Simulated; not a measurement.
# Electron–phonon scattering in YbP (Fm-3m)

How good a conductor is YbP (Fm-3m) when only phonons scatter, and how much computing does the answer need?

Calculated with an electronic-structure code; DFT PBEsol, scalar-relativistic, plane waves, PAW.

Experimental background.

“Thermal Properties of Heavy Fermion Compound YbP” (2001, arxiv:cond-mat/0107085) reports for YbP, by adiabatic heat pulse calorimetry (stoichiometric single crystal, nuclear part subtracted): Sommerfeld coefficient γ (electronic specific heat coefficient in the antiferromagnetic state) 120 mJ/(mol K²).

Report form: the programs' logs are mostly left out.

### 1. Starting point

Symmetry: Fm-3m, No. 225, cubic system. Conventional cell: a = 5.551 Å, b = 5.551 Å, c = 5.551 Å, α = 90.00°, β = 90.00°, γ = 90.00°. Yb has 6 P at 2.78 Å nearest. P has 6 Yb at 2.78 Å nearest. Farther neighbours are not listed.

### 2. Relaxation

Lattice constant and positions set the bands and the force constants, so the cell is relaxed first.

input.yaml reads:

```yaml
crystal:
  lattice:
    - [0.0, 2.77575, 2.77575]
    - [2.77575, 0.0, 2.77575]
    - [2.77575, 2.77575, 0.0]
  atoms:
    - { symbol: Yb, position: [0.5, 0.5, 0.5] }
    - { symbol: P, position: [0.0, 0.0, 0.0] }
kpoints:
  mp_grid: { grid: [10, 10, 10] }
hamiltonian:
  xc: pbesol
scf:
  occupations: { method: gaussian, width: 0.1 }
output:
  forces: true
  stress: true
  eigenvalues: true
relax:
  adjacent_minimum: "off"
  f_tol: 0.005
  max_steps: 80
  cell: { stress_tol: 0.05 }
```

On the command line:

```console
$ dft run input.yaml --threads 4 --pin off --max-ram 10240MiB --backend cpu --events-out ev --progress --plain --runs-dir out
```

The job ended after 3.5 s (4 threads of Arm Neoverse V1, shared host; peak memory 0.37 GiB; 12 s of CPU time).

Relaxation path:

```
step  energy less that of the first step (eV)  largest force component (eV/Å)  pressure (GPa)  volume (Å³)
   1                                   0.0000                          0.0000           -1.38        42.77
   2                                  -0.0023                          0.0000            0.93        41.43
   3                                  -0.0037                          0.0000           -0.03        41.96
  4*                                  -0.0036                          0.0000           -0.03        41.96
```

Relaxation steps marked * repeat the geometry before them on a plane-wave basis chosen anew for their cell, so energy and pressure can jump there.

Forces are held to the 48 operations that the run works with; a distortion that breaks them can't arise in this run.

```
conventional cell, symmetrised  before  after  change
                         a (Å)   5.551  5.516  -0.6 %
                         b (Å)   5.551  5.516  -0.6 %
                         c (Å)   5.551  5.516  -0.6 %
              volume (Å³/atom)   21.39  20.98  -1.9 %
```

The relaxed structure:

```
Yb P
1.0
     0.00000    2.75801    2.75801
     2.75801    0.00000    2.75801
     2.75801    2.75801    0.00000
Yb P
1 1
Direct
  0.50000 0.50000 0.50000
  0.00000 0.00000 0.00000
```

This step gave:

```
pressure          : -0.02871 GPa
volume per atom   : 20.98 Å³
metallic on mesh  : yes
gap on the k-mesh : 0 eV
```

The largest force is now zero by symmetry and the largest stress component 0.029 GPa, small enough for phonons.

### 3. Lattice stability: q 2×2×2, k 6×6×6

Before any scattering is computed, the phonons show whether the structure is a minimum.

input.yaml reads:

```yaml
crystal:
  lattice:
    - [0.0, 2.7580056337, 2.7580056337]
    - [2.7580056337, 0.0, 2.7580056337]
    - [2.7580056337, 2.7580056337, 0.0]
  atoms:
    - { symbol: Yb, position: [0.5, 0.5, 0.5] }
    - { symbol: P, position: [0.0, 0.0, 0.0] }
kpoints:
  mp_grid: { grid: [6, 6, 6] }
hamiltonian:
  xc: pbesol
scf:
  occupations: { method: methfessel_paxton, width: 0.2 }
output:
  eigenvalues: true
phonons:
  method: dfpt
  qmesh: [2, 2, 2]
  temperatures: { t_max: 1000, t_step: 50 }
  qpath:
    path:
      - [[0.0, 0.0, 0.0], [0.5, 0.0, 0.5], [0.625, 0.25, 0.625]]
      - [[0.375, 0.375, 0.75], [0.0, 0.0, 0.0], [0.5, 0.5, 0.5], [0.5, 0.25, 0.75], [0.5, 0.0, 0.5]]
    npoints: 10
```

Elapsed: 11 s, on 4 threads; peak memory 0.49 GiB.

Numbers from this step:

```
zero point energy                                                              : 0.06410 eV/cell
share of imaginary modes in the plain interpolation between solved wavevectors : 0
highest frequency, solved or plainly interpolated                              : 271 cm⁻¹
Debye temperature (second moment)                                              : 352 K
```

Solved on the 2×2×2 mesh alone; all other wavevectors are interpolated. The phonon branches at the labelled points (cm⁻¹):

```
    point  branch 1  branch 2  branch 3  branch 4  branch 5  branch 6
        Γ         0         0         0       253       253       253
  halfway        56        56       112       247       253       253
        X        77        77       107       257       257       271
  halfway        82        86       105       254       256       269
        U        93       100       104       248       253       265
jump to K        93       100       104       248       253       265
  halfway        62        91       110       238       248       253
        Γ         0         0         0       253       253       253
  halfway        72        72        92       244       244       253
        L       106       106       133       233       233       251
  halfway       100       101       121       238       249       256
        W        94        94       113       241       262       262
  halfway        83        96       103       250       258       268
        X        77        77       107       257       257       271
```

Lowest modes at the softest wavevector of the mesh. Modes at q = (0.500, 0.000, 0.500), with each element's share of the kinetic energy:

```
mode  frequency (cm⁻¹)  Yb %  P %
   1              77.1    89   11
   2              77.1    89   11
   3             106.6    93    7
   4             256.9    11   89
   5             256.9    11   89
   6             271.0     7   93
```

Displacements in mode 2 (77.1 cm⁻¹), the largest set to 1, in the home cell:
```
Yb1  0.00  0.00 -1.00
P2   0.00  0.00  0.83
```

Displacements in mode 3 (106.6 cm⁻¹), the largest set to 1, in the home cell:
```
Yb1  0.00 -1.00  0.00
P2   0.00 -0.64  0.00
```

Among the solved wavevectors the lowest mode, translations apart, is 77.1 cm⁻¹, so these are real on this k mesh.

### 4. Electron–phonon run: q 2×2×2, k 6×6×6, scattering 8×8×8

The cheapest meshes give a first estimate and the cost of a run.

input.yaml, as its differences from that of step 3:

```diff
@@ -25 +25,6 @@
     npoints: 10
+  electrical_resistivity:
+    mesh: [8, 8, 8]
+    temperatures: [20.0, 50.0, 77.0, 100.0, 150.0, 200.0, 300.0, 400.0, 600.0, 800.0]
+  superconductivity: { mesh: [8, 8, 8], eliashberg_equations: false }
+  electron_occupations: "off"
```

It took 48 s on 4 threads; peak memory 0.7 GiB.

This step gave:

```yaml
resistivity_at_300_k: 9.872 μΩ cm
coupling_constant_lambda: 0.1093
density_of_states_at_the_fermi_level: 1.613 states/eV a spin and cell
log_mean_phonon_energy_omega_log: 19.77 meV
transport_coupling_constant_lambda_tr: 0.1425, 0.1425, 0.1425 (xx, yy, zz)
drude_plasma_energy: 3.761, 3.761, 3.761 eV (xx, yy, zz)
resistivity_times_mean_free_path: 10.05, 10.05, 10.05 × 10⁻¹⁶ Ω m² (xx, yy, zz)
second_moment_phonon_energy_omega: 24.60 meV
coupling_lambda_by_branch: 0.0175, 0.0147, 0.0142, 0.0258, 0.0203, 0.0168 (branches by rank of frequency)
```

The Eliashberg function α²F has structure finer than the step of the table below, so its rows give means over 1 meV, whole bins alone (the curve runs from 0.131 to 33.5 meV). Peaks (meV: height): α²F 31.4: 0.618; α²F tr 31.4: 0.927.

Eliashberg function α²F against phonon energy; means over each step:

```
phonon energy (meV)      α²F   α²F tr
                  2   4.0e-5        0
                  3   2.1e-4   9.8e-5
                  4   9.6e-4   4.4e-4
                  5  0.00270  0.00157
                  6  0.00358  0.00258
                  7  0.00565  0.00493
                  8  0.00773  0.00725
                  9   0.0143   0.0130
                 10   0.0275   0.0239
                 11   0.0402   0.0408
                 12   0.0445   0.0552
                 13   0.0343   0.0455
                 14   0.0412   0.0582
                 15   0.0352   0.0619
                 16  0.00562   0.0110
                 17   2.5e-5   4.2e-5
                 18        0        0
                 19        0        0
                 20        0        0
                 21        0        0
                 22        0        0
                 23        0        0
                 24        0        0
                 25        0        0
                 26        0        0
                 27        0        0
                 28        0        0
                 29   0.0602   0.0952
                 30    0.284    0.412
                 31    0.384    0.524
                 32    0.211    0.292
```

Some states were left unconverged by the eigensolver. By its own test the run is not converged in the mesh. λ = 0.109 and 9.87 μΩ cm at 300 K. The run's own test puts 66 % between its two finest meshes on the component of the resistivity at 300 K that moves most, so it is not converged.

### 5. Electron–phonon run: q 2×2×2, k 8×8×8, scattering 12×12×12

The next rung changes the k mesh of the density and its response; the scattering mesh, which samples the Fermi surface.

input.yaml, as its differences from that of step 4:

```diff
@@ -9,3 +9,3 @@
 kpoints:
-  mp_grid: { grid: [6, 6, 6] }
+  mp_grid: { grid: [8, 8, 8] }
 hamiltonian:
@@ -26,5 +26,4 @@
   electrical_resistivity:
-    mesh: [8, 8, 8]
+    mesh: [12, 12, 12]
     temperatures: [20.0, 50.0, 77.0, 100.0, 150.0, 200.0, 300.0, 400.0, 600.0, 800.0]
-  superconductivity: { mesh: [8, 8, 8], eliashberg_equations: false }
-  electron_occupations: "off"
+  superconductivity: { mesh: [12, 12, 12] }
```

Wall time 99 s (4 threads); peak memory 1.8 GiB.

Numbers from this step:

* zero point energy: 0.06370 eV/cell
* highest frequency, solved or plainly interpolated: 268.8 cm⁻¹
* Debye temperature (second moment): 350 K
* resistivity at 300 K: 9.647 μΩ cm
* coupling constant λ: 0.1447
* density of states at the Fermi level: 1.61 states/eV a spin and cell
* log mean phonon energy ħω_log: 20.28 meV
* transport coupling constant λ_tr: 0.1713, 0.1713, 0.1713 (xx, yy, zz)
* Drude plasma energy: 4.22, 4.22, 4.22 eV (xx, yy, zz)
* resistivity times mean free path: 8.605, 8.605, 8.605 × 10⁻¹⁶ Ω m² (xx, yy, zz)
* second-moment phonon energy ħω₂: 24.98 meV
* coupling λ by branch: 0.0216, 0.0184, 0.0165, 0.038, 0.0281, 0.0221 (branches by rank of frequency)

Phonon-limited, linearised Boltzmann equation on a 12x12x12 mesh. Resistivity, along x against temperature:

```
temperature (K)  resistivity, along x (μΩ cm)
             20                        0.0132
             50                         0.331
             77                         0.985
            100                          1.77
            150                          3.75
            200                          5.77
            300                          9.65
            400                          13.4
            600                          21.1
            800                          29.1
```

Some states were left unconverged by the eigensolver. By its own test the run is not converged in the mesh. λ = 0.145 and 9.65 μΩ cm at 300 K, against 0.109 and 9.87 in the run with q 2×2×2, k 6×6×6, scattering 8×8×8 (+32.4 % and -2.3 %). N(E_F) moves by -0.2 % and the coupling-weighted phonon energy by +1.5 %; λ goes as N/ω², which would give -3.2 % if the matrix elements stayed. The run's own test puts 18 % between its two finest meshes on the component of the resistivity at 300 K that moves most, more than that change. By the run's own test λ moves by 20 % between its two finest scattering meshes.

### 6. Resistivity: q 3×3×3, k 9×9×9, scattering 12×12×12

The next rung changes the q mesh, which sets the reach of the force constants and couplings; the k mesh of the density and its response.

input.yaml, as its differences from that of step 5:

```diff
@@ -9,3 +9,3 @@
 kpoints:
-  mp_grid: { grid: [8, 8, 8] }
+  mp_grid: { grid: [9, 9, 9] }
 hamiltonian:
@@ -18,3 +18,3 @@
   method: dfpt
-  qmesh: [2, 2, 2]
+  qmesh: [3, 3, 3]
   temperatures: { t_max: 1000, t_step: 50 }
```

Run time: 3.7 min. Hardware: 4 threads; peak memory 3 GiB; 14 min of CPU time.

This step gave:

| Quantity | Value |
| --- | --- |
| zero point energy | 0.06334 eV/cell |
| highest frequency, solved or plainly interpolated | 269.9 cm⁻¹ |
| Debye temperature (second moment) | 348 K |
| resistivity at 300 K | 9.587 μΩ cm |
| coupling constant λ | 0.1446 |
| log mean phonon energy ħω_log | 20.32 meV |
| transport coupling constant λ_tr | 0.1708, 0.1708, 0.1708 (xx, yy, zz) |
| second-moment phonon energy ħω₂ | 24.91 meV |
| coupling λ by branch | 0.0218, 0.018, 0.0151, 0.0395, 0.0287, 0.0216 (branches by rank of frequency) |

Some states were left unconverged by the eigensolver. By its own test the run is not converged in the mesh. λ = 0.145 and 9.59 μΩ cm at 300 K, against 0.145 and 9.65 in the run with q 2×2×2, k 8×8×8, scattering 12×12×12 (-0.1 % and -0.6 %). By the run's own test λ moves by 20 % between its two finest scattering meshes.

### 7. Resistivity: q 4×4×4, k 12×12×12, scattering 16×16×16

The next rung changes the q mesh, which sets the reach of the force constants and couplings; the k mesh of the density and its response; the scattering mesh, which samples the Fermi surface.

input.yaml, the sections that differ from step 6:

```yaml
kpoints:
  mp_grid: { grid: [12, 12, 12] }
phonons:
  method: dfpt
  qmesh: [4, 4, 4]
  temperatures: { t_max: 1000, t_step: 50 }
  qpath:
    path:
      - [[0.0, 0.0, 0.0], [0.5, 0.0, 0.5], [0.625, 0.25, 0.625]]
      - [[0.375, 0.375, 0.75], [0.0, 0.0, 0.0], [0.5, 0.5, 0.5], [0.5, 0.25, 0.75], [0.5, 0.0, 0.5]]
    npoints: 10
  electrical_resistivity:
    mesh: [16, 16, 16]
    temperatures: [20.0, 50.0, 77.0, 100.0, 150.0, 200.0, 300.0, 400.0, 600.0, 800.0]
  superconductivity: { mesh: [16, 16, 16] }
# crystal, hamiltonian, scf, output: as in step 6
```

Run time: 15 min. Hardware: 4 threads; peak memory 6.7 GiB; 60 min of CPU time.

Numbers from this step:

```yaml
zero_point_energy: 0.06319 eV/cell
highest_frequency_solved_or_plainly_interpolated: 269 cm⁻¹
debye_temperature_second_moment: 347 K
resistivity_at_300_k: 9.549 μΩ cm
coupling_constant_lambda: 0.1499
density_of_states_at_the_fermi_level: 1.607 states/eV a spin and cell
log_mean_phonon_energy_omega_log: 19.9 meV
transport_coupling_constant_lambda_tr: 0.1763, 0.1763, 0.1763 (xx, yy, zz)
drude_plasma_energy: 4.249, 4.249, 4.249 eV (xx, yy, zz)
resistivity_times_mean_free_path: 8.49, 8.49, 8.49 × 10⁻¹⁶ Ω m² (xx, yy, zz)
second_moment_phonon_energy_omega: 24.74 meV
coupling_lambda_by_branch: 0.0232, 0.0186, 0.015, 0.0424, 0.029, 0.0217 (branches by rank of frequency)
```

Some states were left unconverged by the eigensolver. By its own test the run is not converged in the mesh. λ = 0.150 and 9.55 μΩ cm at 300 K, against 0.145 and 9.59 in the run with q 3×3×3, k 9×9×9, scattering 12×12×12 (+3.7 % and -0.4 %). By the run's own test λ moves by 24 % between its two finest scattering meshes.

### 8. Cost and result by level

Times are for 4 threads of Arm Neoverse V1, shared host. Results by setting:

```
no.                                       run  resistivity at 300 K (μΩ cm)  coupling constant λ  log mean phonon energy ħω_log (meV)     time  memory (GiB)
  1        q 2×2×2, k 6×6×6, scattering 8×8×8                         9.872               0.1093                                19.77     48 s          0.70
  2     q 2×2×2, k 8×8×8, scattering 12×12×12                         9.647               0.1447                                20.28     99 s           1.8
  3     q 3×3×3, k 9×9×9, scattering 12×12×12                         9.587               0.1446                                20.32  3.7 min           3.0
  4  q 4×4×4, k 12×12×12, scattering 16×16×16                         9.549               0.1499                                 19.9   15 min           6.7
```

(Continued in part 2 of 2.)

[Logs are printed without paths, hosts, clocks, repeated set-up lines and the standing remarks that a program may print on its own settings, such as how far it seeks lower states.]

[Hosts, paths, dates, database ids (printed as entryN), source tags and the programs' standing remarks are cut or masked in the printed files.]
